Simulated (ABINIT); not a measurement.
# Beyond one shot: CdSe (F-43m), part 2 of 3

Aim: iterate the self-energy on CdSe (F-43m) and follow the gap from cycle to cycle.

ABINIT 10.8.3; PBE and many-body steps on it, plane waves. Known limits of the many-body steps: not at the basis limit; mesh may overstate the screening; no spin-orbit coupling; coarse k mesh.

So far. Step 4 (G0W0): The gap on the mesh goes from 0.64 eV to 1.18 eV, a correction of +0.54 eV. Step 5 (QSGW, cycle 1): Against G0W0 in ABINIT (4×4×4 mesh, 63 bands, screening to 108.8 eV, Godby-Needs plasmon pole), the gap moves by +0.068 eV.

### 6. Screening, 4×4×4 mesh, 63 bands, screening to 108.8 eV

This step: RPA screening on PBE, plane waves, norm-conserving pseudopotentials.

File run.abi:

```
acell 3*1.0 Angstrom
rprim 
  -0.000000000000 3.025000000000 3.025000000000
  3.025000000000 0.000000000000 3.025000000000
  3.025000000000 3.025000000000 -0.000000000000
ntypat 2
znucl 48 34
natom 2
typat 1 2
xred 
  0.000000000000 0.000000000000 0.000000000000
  0.750000000000 0.750000000000 0.750000000000
pp_dirpath "pseudos"
pseudos "Cd.upf, Se.upf"
ecut 48
ngkpt 4 4 4
nshiftk 1
shiftk 0 0 0
kptopt 1
chksymbreak 0
istwfk *1
occopt 1
irdwfk 1
optdriver 3
nband 63
ecuteps 4
inclvkb 2
awtr 1
symchi 1
gwcalctyp 28
mbpt_sciss 0.864 eV
nqptdm 1
qptdm 
  0 0 0
indata_prefix "in"
outdata_prefix "out"
tmpdata_prefix "tmp"
```

Run with:

```bash
$ OMP_NUM_THREADS=1 mpirun -n 4 abinit run.abi > log
```

The log of the run:

```text
.Version 10.8.3 of ABINIT. v10.8.2 released Aug 2026.

 Symmetries : space group F-4 3 m (#216); Bravais cF (face-center cubic)
[... echo of the input left out ...]
== DATASET  1 ==================================================================
-   mpi_nproc: 4, omp_nthreads: 1 (-1 if OMP is not activated)

--- !DatasetInfo
iteration_state: {dtset: 1, }
dimensions: {natom: 2, nkpt: 8, mband: 63, nsppol: 1, nspinor: 1, nspden: 1, mpw: 5961, }
cutoff_energies: {ecut:  48.0, pawecutdg:  -1.0, }
electrons: {nelect:   4.40000000E+01, charge:   0.00000000E+00, occopt:   1.00000000E+00, tsmear:   1.00000000E-02, }

 SCREENING: Calculation of the susceptibility and dielectric matrices

 Based on a program developped by R.W. Godby, V. Olevano, G. Onida, and L. Reining.
 Incorporated in ABINIT by V. Olevano, G.-M. Rignanese, and M. Torrent.
.Using double precision arithmetic ; gwpc =  8

[... cell and pseudopotentials left out ...]
--------------------------------------------------------------------------------

 ==== K-mesh for the wavefunctions ====
 Number of points in the irreducible wedge :     8
[... list of points left out ...]
 Together with 24 symmetry operations and time-reversal symmetry
 yields    64 points in the full Brillouin Zone.

 ==== Q-mesh for the screening function ====
 Number of points in the irreducible wedge :     8
[... list of points left out ...]
 Together with 24 symmetry operations and time-reversal symmetry
 yields    64 points in the full Brillouin Zone.

 setmesh: FFT mesh size selected  =    36x   36x   36
          total number of points  =        46656

 vcoul_init : cutoff-mode = AUXILIARY_FUNCTION
 q-points for optical limit:   1
     1)      0.000010    0.000020    0.000030

 Dielectric matrix will be calculated only for some
 selected q points provided by the user through the input variables
 nqptdm and qptdm

- screening: taking advantage of time-reversal symmetry
- Maximum band index for partially occupied states nbvw = 22
- Remaining bands to be divided among processors   nbcw = 41
- Number of bands treated by each node ~10

 rdqps: reading QP wavefunctions of the previous step
        looking for file in_QPS
 file not found, 1st iteration initialized with KS eigenelements

 screening : performing a first self-consistency
 update of the energies in W by a scissor operator
 applying a scissor operator of [eV] :   0.864

 Number of electrons calculated from density =   44.0000; Expected =   44.0000
 average of density, n =  0.117774
 r_s =    1.2656
 omega_plasma =   33.1040 [eV]

 calculating chi0 at frequencies [eV] :
  1    0.000000E+00    0.000000E+00
  2    0.000000E+00    3.310401E+01

--------------------------------------------------------------------------------
  q-point number  1        q = ( 0.000000, 0.000000, 0.000000) [r.l.u.]
--------------------------------------------------------------------------------
[... chi0 elements left out ...]
 For q-point:  0.000010 0.000020 0.000030
  dielectric constant =  19.0773
  dielectric constant without local fields =  19.8491

  Average fulfillment of the sum rule on Im[epsilon] for q-point    1 :     28.06  [%]
[... wings left out ...]
== END DATASET(S) ==============================================================
================================================================================

 -outvars: echo values of variables after computation  --------
           etotal      0.0000000000E+00
            nband          63
             nkpt           8
          spgroup         216
 [... the other variables as echoed above ...]

 Calculation completed.
```

Wall time 8.1 s (4 MPI ranks of Intel Xeon Platinum 8488C (Sapphire Rapids), shared host); peak memory 1.1 GiB.

This step gave:

```
ε∞ with local fields, on this mesh, along the program's q direction : 19.08
the same without local fields                                       : 19.85
plasma frequency                                                    : 33.10 eV
plane waves in the screening matrix                                 : 137
```

This screening uses the functional's bands under a rigid shift, the mean opening of the cycle before.

### 7. Screening, 4×4×4 mesh, 63 bands, screening to 108.8 eV

This step: RPA screening on PBE from quasiparticle energies and orbitals, plane waves, norm-conserving pseudopotentials.

Edit run.abi of step 6 so:

```diff
@@ -29,7 +29,13 @@
 symchi 1
+irdqps 1
 gwcalctyp 28
-mbpt_sciss 0.864 eV
-nqptdm 1
+nqptdm 7
 qptdm 
-  0 0 0
+  0.2500000000 0.0000000000 0.0000000000
+  0.5000000000 0.0000000000 0.0000000000
+  0.2500000000 0.2500000000 0.0000000000
+  0.5000000000 0.2500000000 0.0000000000
+  -0.2500000000 0.2500000000 0.0000000000
+  0.5000000000 0.5000000000 0.0000000000
+  -0.2500000000 0.5000000000 0.2500000000
 indata_prefix "in"
```

File mrgscr.stdin:

```
2
merged
q0_SCR
out_SCR
1
```

Run with:

```bash
$ OMP_NUM_THREADS=1 mpirun -n 4 abinit run.abi > log; mrgscr < mrgscr.stdin
```

The log of the run:

```text
.Version 10.8.3 of ABINIT. v10.8.2 released Aug 2026.

 Symmetries : space group F-4 3 m (#216); Bravais cF (face-center cubic)
[... echo of the input left out ...]
== DATASET  1 ==================================================================
-   mpi_nproc: 4, omp_nthreads: 1 (-1 if OMP is not activated)

--- !DatasetInfo
iteration_state: {dtset: 1, }
dimensions: {natom: 2, nkpt: 8, mband: 63, nsppol: 1, nspinor: 1, nspden: 1, mpw: 5961, }
cutoff_energies: {ecut:  48.0, pawecutdg:  -1.0, }
[...]
q-point number  1        q = ( 0.250000, 0.000000, 0.000000) [r.l.u.]
--------------------------------------------------------------------------------
[... chi0 elements left out ...]
  Average fulfillment of the sum rule on Im[epsilon] for q-point    2 :     39.83  [%]

--------------------------------------------------------------------------------
  q-point number  2        q = ( 0.500000, 0.000000, 0.000000) [r.l.u.]
--------------------------------------------------------------------------------
[... chi0 elements left out ...]
  Average fulfillment of the sum rule on Im[epsilon] for q-point    3 :     34.93  [%]

 [... 5 further q-points ...]
```

Run time: 36 s. Hardware: 4 MPI ranks; peak memory 1.2 GiB; 2.4 min of CPU time.

This step gave:

```
plasma frequency                    : 33.10 eV
plane waves in the screening matrix : 137
```

This screening reads the quasiparticle levels of the cycle before.

### 8. QSGW, cycle 2

The corrected levels of the last cycle go back in.

This step: QSGW on PBE, plane waves, norm-conserving pseudopotentials.

Edit run.abi of step 7 so:

```diff
@@ -23,12 +23,10 @@
 irdwfk 1
-optdriver 3
+optdriver 4
 nband 63
-ecuteps 4
-inclvkb 2
-awtr 1
-symchi 1
-irdqps 1
 gwcalctyp 28
-nqptdm 7
-qptdm 
+ecutsigx 48
+symsigma 0
+nkptgw 8
+kptgw 
+  0.0000000000 0.0000000000 0.0000000000
   0.2500000000 0.0000000000 0.0000000000
@@ -40,2 +38,16 @@
   -0.2500000000 0.5000000000 0.2500000000
+bdgw 
+  15 32
+  15 32
+  15 32
+  15 32
+  15 32
+  15 32
+  15 32
+  15 32
+ecuteps 4
+irdscr 1
+ppmodel 1
+irdqps 1
+rhoqpmix 0.3
 indata_prefix "in"
```

Run with:

```bash
$ OMP_NUM_THREADS=1 mpirun -n 4 abinit run.abi > log
```

The log of the run:

```text
.Version 10.8.3 of ABINIT. v10.8.2 released Aug 2026.

 Symmetries : space group F-4 3 m (#216); Bravais cF (face-center cubic)
[... echo of the input left out ...]
== DATASET  1 ==================================================================
-   mpi_nproc: 4, omp_nthreads: 1 (-1 if OMP is not activated)

--- !DatasetInfo
iteration_state: {dtset: 1, }
dimensions: {natom: 2, nkpt: 8, mband: 63, nsppol: 1, nspinor: 1, nspden: 1, mpw: 5961, }
cutoff_energies: {ecut:  48.0, pawecutdg:  -1.0, }
[...]
.  kptgw no:  3; Maximum DeltaE = (  -0.117   0.000) for band index:  4
[...]
.  kptgw no:  7; Maximum DeltaE = (  -0.259   0.001) for band index:  1
.  kptgw no:  8; Maximum DeltaE = (  -0.114   0.000) for band index:  4

== END DATASET(S) ==============================================================
================================================================================

 -outvars: echo values of variables after computation  --------
           etotal      0.0000000000E+00
            nband          63
             nkpt           8
          spgroup         216
 [... the other variables as echoed above ...]

 Calculation completed.
```

Run time: 4.5 min. Hardware: 4 MPI ranks; peak memory 2.5 GiB.

This step gave:

```
quasiparticle gap on the mesh                         : 1.356 eV
gap of the density functional on the mesh             : 0.6395 eV
k of the valence top                                  : 0, 0, 0
k of the conduction bottom                            : 0, 0, 0
least direct quasiparticle gap on the computed points : 1.356 eV
```

Against the cycle before, the gap moves by +0.111 eV.

### 9. Screening, 4×4×4 mesh, 63 bands, screening to 108.8 eV

This step: RPA screening on PBE, plane waves, norm-conserving pseudopotentials.

File run.abi:

```
acell 3*1.0 Angstrom
rprim 
  -0.000000000000 3.025000000000 3.025000000000
  3.025000000000 0.000000000000 3.025000000000
  3.025000000000 3.025000000000 -0.000000000000
ntypat 2
znucl 48 34
natom 2
typat 1 2
xred 
  0.000000000000 0.000000000000 0.000000000000
  0.750000000000 0.750000000000 0.750000000000
pp_dirpath "pseudos"
pseudos "Cd.upf, Se.upf"
ecut 48
ngkpt 4 4 4
nshiftk 1
shiftk 0 0 0
kptopt 1
chksymbreak 0
istwfk *1
occopt 1
irdwfk 1
optdriver 3
nband 63
ecuteps 4
inclvkb 2
awtr 1
symchi 1
gwcalctyp 28
mbpt_sciss 0.983 eV
nqptdm 1
qptdm 
  0 0 0
indata_prefix "in"
outdata_prefix "out"
tmpdata_prefix "tmp"
```

The log of the run:

```text
.Version 10.8.3 of ABINIT. v10.8.2 released Aug 2026.

 Symmetries : space group F-4 3 m (#216); Bravais cF (face-center cubic)
[... echo of the input left out ...]
== DATASET  1 ==================================================================
-   mpi_nproc: 4, omp_nthreads: 1 (-1 if OMP is not activated)

--- !DatasetInfo
iteration_state: {dtset: 1, }
dimensions: {natom: 2, nkpt: 8, mband: 63, nsppol: 1, nspinor: 1, nspden: 1, mpw: 5961, }
cutoff_energies: {ecut:  48.0, pawecutdg:  -1.0, }
[...]
[... chi0 elements left out ...]
 For q-point:  0.000010 0.000020 0.000030
  dielectric constant =  18.0444
  dielectric constant without local fields =  18.7813

  Average fulfillment of the sum rule on Im[epsilon] for q-point    1 :     28.17  [%]
[... wings left out ...]
== END DATASET(S) ==============================================================
================================================================================

 -outvars: echo values of variables after computation  --------
           etotal      0.0000000000E+00
            nband          63
             nkpt           8
          spgroup         216
 [... the other variables as echoed above ...]

 Calculation completed.
```

Elapsed: 7.4 s, on 4 MPI ranks; peak memory 1.1 GiB.

Numbers from this step:

| Item | Value |
| --- | --- |
| ε∞ with local fields, on this mesh, along the program's q direction | 18.04 |
| the same without local fields | 18.78 |
| plasma frequency | 33.10 eV |
| plane waves in the screening matrix | 137 |

This screening uses the functional's bands under a rigid shift, the mean opening of the cycle before.

### 10. Screening, 4×4×4 mesh, 63 bands, screening to 108.8 eV

This step: RPA screening on PBE from quasiparticle energies and orbitals, plane waves, norm-conserving pseudopotentials.

Edit run.abi of step 9 so:

```diff
@@ -29,7 +29,13 @@
 symchi 1
+irdqps 1
 gwcalctyp 28
-mbpt_sciss 0.983 eV
-nqptdm 1
+nqptdm 7
 qptdm 
-  0 0 0
+  0.2500000000 0.0000000000 0.0000000000
+  0.5000000000 0.0000000000 0.0000000000
+  0.2500000000 0.2500000000 0.0000000000
+  0.5000000000 0.2500000000 0.0000000000
+  -0.2500000000 0.2500000000 0.0000000000
+  0.5000000000 0.5000000000 0.0000000000
+  -0.2500000000 0.5000000000 0.2500000000
 indata_prefix "in"
```

mrgscr.stdin is that of step 7.

Run with:

```bash
$ OMP_NUM_THREADS=1 mpirun -n 4 abinit run.abi > log; mrgscr < mrgscr.stdin
```

The log of the run:

```text
.Version 10.8.3 of ABINIT. v10.8.2 released Aug 2026.

 Symmetries : space group F-4 3 m (#216); Bravais cF (face-center cubic)
[... echo of the input left out ...]
== DATASET  1 ==================================================================
-   mpi_nproc: 4, omp_nthreads: 1 (-1 if OMP is not activated)

--- !DatasetInfo
iteration_state: {dtset: 1, }
dimensions: {natom: 2, nkpt: 8, mband: 63, nsppol: 1, nspinor: 1, nspden: 1, mpw: 5961, }
cutoff_energies: {ecut:  48.0, pawecutdg:  -1.0, }
[...]
q-point number  1        q = ( 0.250000, 0.000000, 0.000000) [r.l.u.]
--------------------------------------------------------------------------------
[... chi0 elements left out ...]
  Average fulfillment of the sum rule on Im[epsilon] for q-point    2 :     40.05  [%]

--------------------------------------------------------------------------------
  q-point number  2        q = ( 0.500000, 0.000000, 0.000000) [r.l.u.]
--------------------------------------------------------------------------------
[... chi0 elements left out ...]
  Average fulfillment of the sum rule on Im[epsilon] for q-point    3 :     35.08  [%]

 [... 5 further q-points ...]
```

Wall time 35 s (4 MPI ranks); peak memory 1.2 GiB.

This step gave:

```
plasma frequency                    : 33.10 eV
plane waves in the screening matrix : 137
```

This screening reads the quasiparticle levels of the cycle before.

### 11. QSGW, cycle 3

This step: QSGW on PBE, plane waves, norm-conserving pseudopotentials.

Edit run.abi of step 10 so:

```diff
@@ -23,12 +23,10 @@
 irdwfk 1
-optdriver 3
+optdriver 4
 nband 63
-ecuteps 4
-inclvkb 2
-awtr 1
-symchi 1
-irdqps 1
 gwcalctyp 28
-nqptdm 7
-qptdm 
+ecutsigx 48
+symsigma 0
+nkptgw 8
+kptgw 
+  0.0000000000 0.0000000000 0.0000000000
   0.2500000000 0.0000000000 0.0000000000
@@ -40,2 +38,16 @@
   -0.2500000000 0.5000000000 0.2500000000
+bdgw 
+  15 32
+  15 32
+  15 32
+  15 32
+  15 32
+  15 32
+  15 32
+  15 32
+ecuteps 4
+irdscr 1
+ppmodel 1
+irdqps 1
+rhoqpmix 0.3
 indata_prefix "in"
```

Run with:

```bash
$ OMP_NUM_THREADS=1 mpirun -n 4 abinit run.abi > log
```

The log of the run:

```text
.Version 10.8.3 of ABINIT. v10.8.2 released Aug 2026.

 Symmetries : space group F-4 3 m (#216); Bravais cF (face-center cubic)
[... echo of the input left out ...]
== DATASET  1 ==================================================================
-   mpi_nproc: 4, omp_nthreads: 1 (-1 if OMP is not activated)

--- !DatasetInfo
iteration_state: {dtset: 1, }
dimensions: {natom: 2, nkpt: 8, mband: 63, nsppol: 1, nspinor: 1, nspden: 1, mpw: 5961, }
cutoff_energies: {ecut:  48.0, pawecutdg:  -1.0, }
[...]
.  kptgw no:  3; Maximum DeltaE = (  -0.094   0.000) for band index:  1
[...]
.  kptgw no:  7; Maximum DeltaE = (  -0.068   0.000) for band index:  4
.  kptgw no:  8; Maximum DeltaE = (   0.038   0.000) for band index:  5

== END DATASET(S) ==============================================================
================================================================================

 -outvars: echo values of variables after computation  --------
           etotal      0.0000000000E+00
            nband          63
             nkpt           8
          spgroup         216
 [... the other variables as echoed above ...]

 Calculation completed.
```

Elapsed: 7.5 min, on 4 MPI ranks; peak memory 2.5 GiB.

This step gave:

```
quasiparticle gap on the mesh                         : 1.452 eV
gap of the density functional on the mesh             : 0.6395 eV
k of the valence top                                  : 0, 0, 0
k of the conduction bottom                            : 0, 0, 0
least direct quasiparticle gap on the computed points : 1.452 eV
```

Against the cycle before, the gap moves by +0.096 eV.

### 12. Screening, 4×4×4 mesh, 63 bands, screening to 108.8 eV

This step: RPA screening on PBE, plane waves, norm-conserving pseudopotentials.

File run.abi:

```
acell 3*1.0 Angstrom
rprim 
  -0.000000000000 3.025000000000 3.025000000000
  3.025000000000 0.000000000000 3.025000000000
  3.025000000000 3.025000000000 -0.000000000000
ntypat 2
znucl 48 34
natom 2
typat 1 2
xred 
  0.000000000000 0.000000000000 0.000000000000
  0.750000000000 0.750000000000 0.750000000000
pp_dirpath "pseudos"
pseudos "Cd.upf, Se.upf"
ecut 48
ngkpt 4 4 4
nshiftk 1
shiftk 0 0 0
kptopt 1
chksymbreak 0
istwfk *1
occopt 1
irdwfk 1
optdriver 3
nband 63
ecuteps 4
inclvkb 2
awtr 1
symchi 1
gwcalctyp 28
mbpt_sciss 1.065 eV
nqptdm 1
qptdm 
  0 0 0
indata_prefix "in"
outdata_prefix "out"
tmpdata_prefix "tmp"
```

The log of the run:

```text
.Version 10.8.3 of ABINIT. v10.8.2 released Aug 2026.

 Symmetries : space group F-4 3 m (#216); Bravais cF (face-center cubic)
[... echo of the input left out ...]
== DATASET  1 ==================================================================
-   mpi_nproc: 4, omp_nthreads: 1 (-1 if OMP is not activated)

--- !DatasetInfo
iteration_state: {dtset: 1, }
dimensions: {natom: 2, nkpt: 8, mband: 63, nsppol: 1, nspinor: 1, nspden: 1, mpw: 5961, }
cutoff_energies: {ecut:  48.0, pawecutdg:  -1.0, }
[...]
[... chi0 elements left out ...]
 For q-point:  0.000010 0.000020 0.000030
  dielectric constant =  17.4098
  dielectric constant without local fields =  18.1253

  Average fulfillment of the sum rule on Im[epsilon] for q-point    1 :     28.25  [%]
[... wings left out ...]
== END DATASET(S) ==============================================================
================================================================================

 -outvars: echo values of variables after computation  --------
           etotal      0.0000000000E+00
            nband          63
             nkpt           8
          spgroup         216
 [... the other variables as echoed above ...]

 Calculation completed.
```

Run time: 13 s. Hardware: 4 MPI ranks; peak memory 1.2 GiB; 50 s of CPU time.

This step gave:

```yaml
eps_infinity_with_local_fields_on_this_mesh_along_the_program_s_q_direction: 17.41
the_same_without_local_fields: 18.13
plasma_frequency: 33.10 eV
plane_waves_in_the_screening_matrix: 137
```

This screening uses the functional's bands under a rigid shift, the mean opening of the cycle before.

### 13. Screening, 4×4×4 mesh, 63 bands, screening to 108.8 eV

This step: RPA screening on PBE from quasiparticle energies and orbitals, plane waves, norm-conserving pseudopotentials.

Edit run.abi of step 12 so:

```diff
@@ -29,7 +29,13 @@
 symchi 1
+irdqps 1
 gwcalctyp 28
-mbpt_sciss 1.065 eV
-nqptdm 1
+nqptdm 7
 qptdm 
-  0 0 0
+  0.2500000000 0.0000000000 0.0000000000
+  0.5000000000 0.0000000000 0.0000000000
+  0.2500000000 0.2500000000 0.0000000000
+  0.5000000000 0.2500000000 0.0000000000
+  -0.2500000000 0.2500000000 0.0000000000
+  0.5000000000 0.5000000000 0.0000000000
+  -0.2500000000 0.5000000000 0.2500000000
 indata_prefix "in"
```

mrgscr.stdin is that of step 10.

Run with:

```bash
$ OMP_NUM_THREADS=1 mpirun -n 4 abinit run.abi > log; mrgscr < mrgscr.stdin
```

The log of the run:

```text
.Version 10.8.3 of ABINIT. v10.8.2 released Aug 2026.

 Symmetries : space group F-4 3 m (#216); Bravais cF (face-center cubic)
[... echo of the input left out ...]
== DATASET  1 ==================================================================
-   mpi_nproc: 4, omp_nthreads: 1 (-1 if OMP is not activated)

--- !DatasetInfo
iteration_state: {dtset: 1, }
dimensions: {natom: 2, nkpt: 8, mband: 63, nsppol: 1, nspinor: 1, nspden: 1, mpw: 5961, }
cutoff_energies: {ecut:  48.0, pawecutdg:  -1.0, }
[...]
q-point number  1        q = ( 0.250000, 0.000000, 0.000000) [r.l.u.]
--------------------------------------------------------------------------------
[... chi0 elements left out ...]
  Average fulfillment of the sum rule on Im[epsilon] for q-point    2 :     40.10  [%]

--------------------------------------------------------------------------------
  q-point number  2        q = ( 0.500000, 0.000000, 0.000000) [r.l.u.]
--------------------------------------------------------------------------------
[... chi0 elements left out ...]
  Average fulfillment of the sum rule on Im[epsilon] for q-point    3 :     35.12  [%]

 [... 5 further q-points ...]
```

Wall time 51 s (4 MPI ranks); peak memory 1.2 GiB; 3.4 min of CPU time.

This step gave:

| Quantity | Value |
| --- | --- |
| plasma frequency | 33.10 eV |
| plane waves in the screening matrix | 137 |

This screening reads the quasiparticle levels of the cycle before.

(Continued in part 3 of 3.)

[Paths, hosts, dates, memory and timing lines, banners, echoed tables and standing remarks are left out of the program output.]

[Logs are printed without paths, hosts, clocks, repeated set-up lines and the standing remarks that a program may print on its own settings, such as how far it seeks lower states.]

[Runs of the session that timed out or met a known fault of the program may be left out.]

[Hosts, paths, dates, database ids (printed as entryN), source tags and the programs' standing remarks are cut or masked in the printed files.]

[G0W0 gaps are taken among the corrected bands and points alone; a level outside them can change the order at an edge.]

[Where the unnamed code stands beside ABINIT at settings called matched, ABINIT's density can come from a denser mesh and the files from another edition; pairs whose starting gaps differed by over 0.03 eV were left out, so agreement reads better than it is.]
